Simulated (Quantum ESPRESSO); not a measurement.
# As2Pt (Sperrylite): parallel and opposed starts, part 2 of 2

A self-consistent run ends on one state, which hangs on the start. Several orders of As2Pt (Sperrylite) are started in Quantum ESPRESSO and their energies compared.

Quantum ESPRESSO 7.5; LDA; plane waves with GBRV 1.5 LDA potentials, no spin-orbit coupling.

So far: The starting structure; Start 1: ferro ++++.

## 3. Start 2: antiferro ++−−

Contents of pw.in:

```
&CONTROL
  calculation = 'scf'
  prefix = 'pwscf'
  outdir = './tmp'
  pseudo_dir = './pseudo'
  disk_io = 'nowf'
/
&SYSTEM
  ibrav = 0
  nat = 12
  ntyp = 3
  ecutwfc = 40
  ecutrho = 280
  nbnd = 68
  occupations = 'smearing'
  smearing = 'fd'
  degauss = 0.00734986
  nspin = 2
  starting_magnetization(1) = 0
  starting_magnetization(2) = 0.0375
  starting_magnetization(3) = -0.0375
/
&ELECTRONS
  conv_thr = 2.4d-08
  electron_maxstep = 150
  mixing_beta = 0.3
/
ATOMIC_SPECIES
As     74.9216 as_lda_v1.uspp.F.UPF
Pt1   195.0840 pt_lda_v1.4.uspp.F.UPF
Pt2   195.0840 pt_lda_v1.4.uspp.F.UPF
CELL_PARAMETERS angstrom
   5.9665000000    0.0000000000    0.0000000000
   0.0000000000    5.9665000000    0.0000000000
   0.0000000000    0.0000000000    5.9665000000
ATOMIC_POSITIONS crystal
As      0.3830000000    0.3830000000    0.3830000000
As      0.1170000000    0.6170000000    0.8830000000
As      0.8830000000    0.1170000000    0.6170000000
As      0.6170000000    0.8830000000    0.1170000000
As      0.6170000000    0.6170000000    0.6170000000
As      0.8830000000    0.3830000000    0.1170000000
As      0.1170000000    0.8830000000    0.3830000000
As      0.3830000000    0.1170000000    0.8830000000
Pt1     0.0000000000    0.0000000000    0.0000000000
Pt1     0.5000000000    0.0000000000    0.5000000000
Pt2     0.5000000000    0.5000000000    0.0000000000
Pt2     0.0000000000    0.5000000000    0.5000000000
K_POINTS automatic
4 4 4 0 0 0
```

Run with:

```sh
$ OMP_NUM_THREADS=1 mpirun -n 4 pw.x -nk 4 -in pw.in > pw.out
```

Log:

```text
[banner, memory and clock lines left out]
Program PWSCF v.7.5 starts

     Message from routine setup:
     using ibrav=0 with symmetry is DISCOURAGED, use correct ibrav instead

     bravais-lattice index     =            0
     lattice parameter (alat)  =      11.2751  a.u.
     unit-cell volume          =    1433.3608 (a.u.)^3
     number of atoms/cell      =           12
     number of atomic types    =            3
     number of electrons       =       104.00
     number of Kohn-Sham states=           68
     kinetic-energy cutoff     =      40.0000  Ry
     charge density cutoff     =     280.0000  Ry
     scf convergence threshold =      2.4E-08
     mixing beta               =       0.3000
     number of iterations used =            8  plain     mixing
     Exchange-correlation=  SLA  PZ   NOGX NOGC
                           (   1   1   0   0   0   0   0)

     celldm(1)=  11.275051  celldm(2)=   0.000000  celldm(3)=   0.000000
     celldm(4)=   0.000000  celldm(5)=   0.000000  celldm(6)=   0.000000

     crystal axes: (cart. coord. in units of alat)
               a(1) = (   1.000000   0.000000   0.000000 )
               a(2) = (   0.000000   1.000000   0.000000 )
               a(3) = (   0.000000   0.000000   1.000000 )

     reciprocal axes: (cart. coord. in units 2 pi/alat)
               b(1) = (  1.000000  0.000000  0.000000 )
               b(2) = (  0.000000  1.000000  0.000000 )
               b(3) = (  0.000000  0.000000  1.000000 )

     PseudoPot. # 1 for As read from file:
     as_lda_v1.uspp.F.UPF
     Pseudo is Ultrasoft + core correction, Zval =  5.0

     PseudoPot. # 2 for Pt read from file:
     pt_lda_v1.4.uspp.F.UPF
     Pseudo is Ultrasoft + core correction, Zval = 16.0

     PseudoPot. # 3 for Pt read from file:
     pt_lda_v1.4.uspp.F.UPF
     Pseudo is Ultrasoft + core correction, Zval = 16.0

     atomic species   valence    mass     pseudopotential
     As                5.00    74.92160     As( 1.00)
     Pt1              16.00   195.08400     Pt( 1.00)
     Pt2              16.00   195.08400     Pt( 1.00)

     Starting magnetic structure
     atomic species   magnetization
     As              0.000
     Pt1             0.037
     Pt2            -0.037

      4 Sym. Ops., with inversion, found ( 2 have fractional translation)

   Cartesian axes

     site n.     atom                  positions (alat units)
         1        As     tau(   1) = (   0.3830000   0.3830000   0.3830000  )
         2        As     tau(   2) = (   0.1170000   0.6170000   0.8830000  )
         3        As     tau(   3) = (   0.8830000   0.1170000   0.6170000  )
         4        As     tau(   4) = (   0.6170000   0.8830000   0.1170000  )
         5        As     tau(   5) = (   0.6170000   0.6170000   0.6170000  )
         6        As     tau(   6) = (   0.8830000   0.3830000   0.1170000  )
         7        As     tau(   7) = (   0.1170000   0.8830000   0.3830000  )
         8        As     tau(   8) = (   0.3830000   0.1170000   0.8830000  )
         9        Pt1    tau(   9) = (   0.0000000   0.0000000   0.0000000  )
        10        Pt1    tau(  10) = (   0.5000000   0.0000000   0.5000000  )
        11        Pt2    tau(  11) = (   0.5000000   0.5000000   0.0000000  )
        12        Pt2    tau(  12) = (   0.0000000   0.5000000   0.5000000  )

     number of k points=    30  Fermi-Dirac smearing, width (Ry)=  0.0073
                       cart. coord. in units 2pi/alat
        k(    1) = (   0.0000000   0.0000000   0.0000000), wk =   0.0156250
        k(    2) = (   0.0000000   0.0000000   0.2500000), wk =   0.0312500
        k(    3) = (   0.0000000   0.0000000  -0.5000000), wk =   0.0156250
        k(    4) = (   0.0000000   0.2500000   0.2500000), wk =   0.0625000
        k(    5) = (   0.0000000   0.2500000  -0.5000000), wk =   0.0312500
        [... 25 further k-points ...]

     Dense  grid:   113369 G-vectors     FFT dimensions: (  64,  64,  64)

     Smooth grid:    49029 G-vectors     FFT dimensions: (  48,  45,  48)

     Generating pointlists ...
     new r_m :   0.1672 (alat units)  1.8850 (a.u.) for type    1
     new r_m :   0.1721 (alat units)  1.9404 (a.u.) for type    2
     new r_m :   0.1721 (alat units)  1.9404 (a.u.) for type    3

     Initial potential from superposition of free atoms

     starting charge     101.9983, renormalised to     104.0000

     negative rho (up, down):  3.566E-01 3.566E-01
     Starting wfcs are   80 randomized atomic wfcs

     Self-consistent Calculation

     iteration #  1     ecut=    40.00 Ry     beta= 0.30
     Davidson diagonalization with overlap
     ethr =  1.00E-02,  avg # of iterations =  2.9

     negative rho (up, down):  3.392E-01 3.392E-01

     total energy              =   -1159.86311779 Ry
     estimated scf accuracy    <       8.90407848 Ry

     total magnetization       =     0.00 Bohr mag/cell
     absolute magnetization    =     0.53 Bohr mag/cell

     iteration #  2     ecut=    40.00 Ry     beta= 0.30
     Davidson diagonalization with overlap
     ethr =  8.56E-03,  avg # of iterations =  2.0

     negative rho (up, down):  3.391E-01 3.391E-01

     total energy              =   -1162.04833963 Ry
     estimated scf accuracy    <       0.98829311 Ry

     total magnetization       =    -0.00 Bohr mag/cell
     absolute magnetization    =     0.24 Bohr mag/cell

     [... further iterations left out ...]

     iteration # 11     ecut=    40.00 Ry     beta= 0.30
     Davidson diagonalization with overlap
     ethr =  5.21E-11,  avg # of iterations =  3.8

     negative rho (up, down):  3.311E-01 3.311E-01

     total energy              =   -1162.14610182 Ry
     estimated scf accuracy    <       0.00000006 Ry

     total magnetization       =    -0.00 Bohr mag/cell
     absolute magnetization    =     0.00 Bohr mag/cell

     iteration # 12     ecut=    40.00 Ry     beta= 0.30
     Davidson diagonalization with overlap
     ethr =  5.21E-11,  avg # of iterations =  2.0

     negative rho (up, down):  3.311E-01 3.311E-01

     Magnetic moment per site  (integrated on atomic sphere of radius R)
     atom   1 (R=0.167)  charge=  2.6255  magn=  0.0000
     atom   2 (R=0.167)  charge=  2.6255  magn=  0.0000
     atom   3 (R=0.167)  charge=  2.6255  magn= -0.0000
     atom   4 (R=0.167)  charge=  2.6255  magn= -0.0000
     atom   5 (R=0.167)  charge=  2.6255  magn=  0.0000
     atom   6 (R=0.167)  charge=  2.6255  magn=  0.0000
     atom   7 (R=0.167)  charge=  2.6255  magn= -0.0000
     atom   8 (R=0.167)  charge=  2.6255  magn= -0.0000
     atom   9 (R=0.172)  charge= 13.1247  magn=  0.0000
     atom  10 (R=0.172)  charge= 13.1247  magn=  0.0000
     atom  11 (R=0.172)  charge= 13.1247  magn= -0.0000
     atom  12 (R=0.172)  charge= 13.1247  magn= -0.0000

     End of self-consistent calculation

     [... lines left out ...]
     the Fermi energy is    12.2957 ev

!    total energy              =   -1162.14610184 Ry
     estimated scf accuracy    <          5.3E-10 Ry
     smearing contrib. (-TS)   =      -0.00109690 Ry
     internal energy E=F+TS    =   -1162.14500494 Ry

     The total energy is F=E-TS. E is the sum of the following terms:
     one-electron contribution =    -268.08846979 Ry
     hartree contribution      =     195.84160154 Ry
     xc contribution           =    -476.62076716 Ry
     ewald contribution        =    -613.27736953 Ry

     total magnetization       =    -0.00 Bohr mag/cell
     absolute magnetization    =     0.00 Bohr mag/cell

     convergence has been achieved in  12 iterations
```

It took 2.7 min on 4 MPI ranks of Arm Neoverse V2, shared host; peak memory 1.3 GiB.

The spin moment in the atom's sphere vanishes on all atoms.

Read from the output:

- smearing term TS: 0.01492 eV
- magnetization: 0 μB
- absolute magnetization: 0 μB
- final state: non-magnetic

## 4. Start 3: ferri +++−

pw.in, as its differences from that of step 3:

```diff
@@ -46,3 +46,3 @@
 Pt1     0.5000000000    0.0000000000    0.5000000000
-Pt2     0.5000000000    0.5000000000    0.0000000000
+Pt1     0.5000000000    0.5000000000    0.0000000000
 Pt2     0.0000000000    0.5000000000    0.5000000000
```

Log:

```text
     [... lines left out ...]
Program PWSCF v.7.5 starts
     [... lines left out ...]
     number of atoms/cell      =           12
     [... lines left out ...]
     number of electrons       =       104.00
     number of Kohn-Sham states=           68
     kinetic-energy cutoff     =      40.0000  Ry
     charge density cutoff     =     280.0000  Ry
     scf convergence threshold =      2.4E-08
     [... lines left out ...]
      6 Sym. Ops., with inversion, found ( 4 have fractional translation)
     [... lines left out ...]
     number of k points=    14  Fermi-Dirac smearing, width (Ry)=  0.0073
     [... lines left out ...]
     iteration # 12     ecut=    40.00 Ry     beta= 0.30
     [... lines left out ...]
     Magnetic moment per site  (integrated on atomic sphere of radius R)
     atom   1 (R=0.167)  charge=  2.6255  magn= -0.0000
     atom   2 (R=0.167)  charge=  2.6255  magn= -0.0000
     atom   3 (R=0.167)  charge=  2.6255  magn= -0.0000
     atom   4 (R=0.167)  charge=  2.6255  magn= -0.0000
     atom   5 (R=0.167)  charge=  2.6255  magn= -0.0000
     atom   6 (R=0.167)  charge=  2.6255  magn= -0.0000
     atom   7 (R=0.167)  charge=  2.6255  magn= -0.0000
     atom   8 (R=0.167)  charge=  2.6255  magn= -0.0000
     atom   9 (R=0.172)  charge= 13.1247  magn=  0.0000
     atom  10 (R=0.172)  charge= 13.1247  magn=  0.0000
     atom  11 (R=0.172)  charge= 13.1247  magn=  0.0000
     atom  12 (R=0.172)  charge= 13.1247  magn= -0.0000
     [... lines left out ...]
     the Fermi energy is    12.2957 ev
!    total energy              =   -1162.14610184 Ry
     estimated scf accuracy    <          1.6E-09 Ry
     smearing contrib. (-TS)   =      -0.00109685 Ry
     [... lines left out ...]
     total magnetization       =    -0.00 Bohr mag/cell
     absolute magnetization    =     0.00 Bohr mag/cell
     convergence has been achieved in  12 iterations
```

The job ended after 83 s (4 MPI ranks; peak memory 1.1 GiB).

The spin moment in the atom's sphere vanishes on all atoms.

Numbers from this step:

- smearing term TS: 0.01492 eV
- magnetization: 0 μB
- absolute magnetization: 0 μB
- final state: non-magnetic

## 5. Energies of the orders

An order is kept where moments of 0.15 μB or more survive with the typed signs; meshes match where a doubled cell samples the same k points as the first cell.

Orders:

```
         start   final state  typed order kept  energy over the lowest (meV a seeded atom)  largest site moment (μB)  net moment (μB a cell of the first run)  mesh matched  CPU time (s)
    ferro ++++  non-magnetic                no                                           0                         0                                        0           yes         252.8
antiferro ++--  non-magnetic                no                                           0                         0                                        0           yes         650.7
    ferri +++-  non-magnetic                no                                           0                         0                                        0           yes         329.6
```

## 6. What came out

| Quantity | Value |
| --- | --- |
| lowest state found | non-magnetic (from ferro ++++, antiferro ++-- and ferri +++-) |
| largest site moment | 0 μB |

In words: The lowest state carries no moment, and no start kept one. Only these 3 starts were compared; other wavevectors, canted and longer-period orders were not. Energies are free energies at an electronic temperature of 1160 K, which lowers moments and differences where the moments are itinerant.

[Logs and program files are shortened in this print: banners, set-up blocks, solver, clock and traceback lines can be left out without a mark of their own.]

[Logs are printed without paths, hosts, clocks, repeated set-up lines and the standing remarks that a program may print on its own settings, such as how far it seeks lower states.]

[Hosts, paths, dates, database ids (printed as entryN), source tags and the programs' standing remarks are cut or masked in the printed files.]

[Where a cell is said to come from a database of computed structures, the database is the Materials Project.]
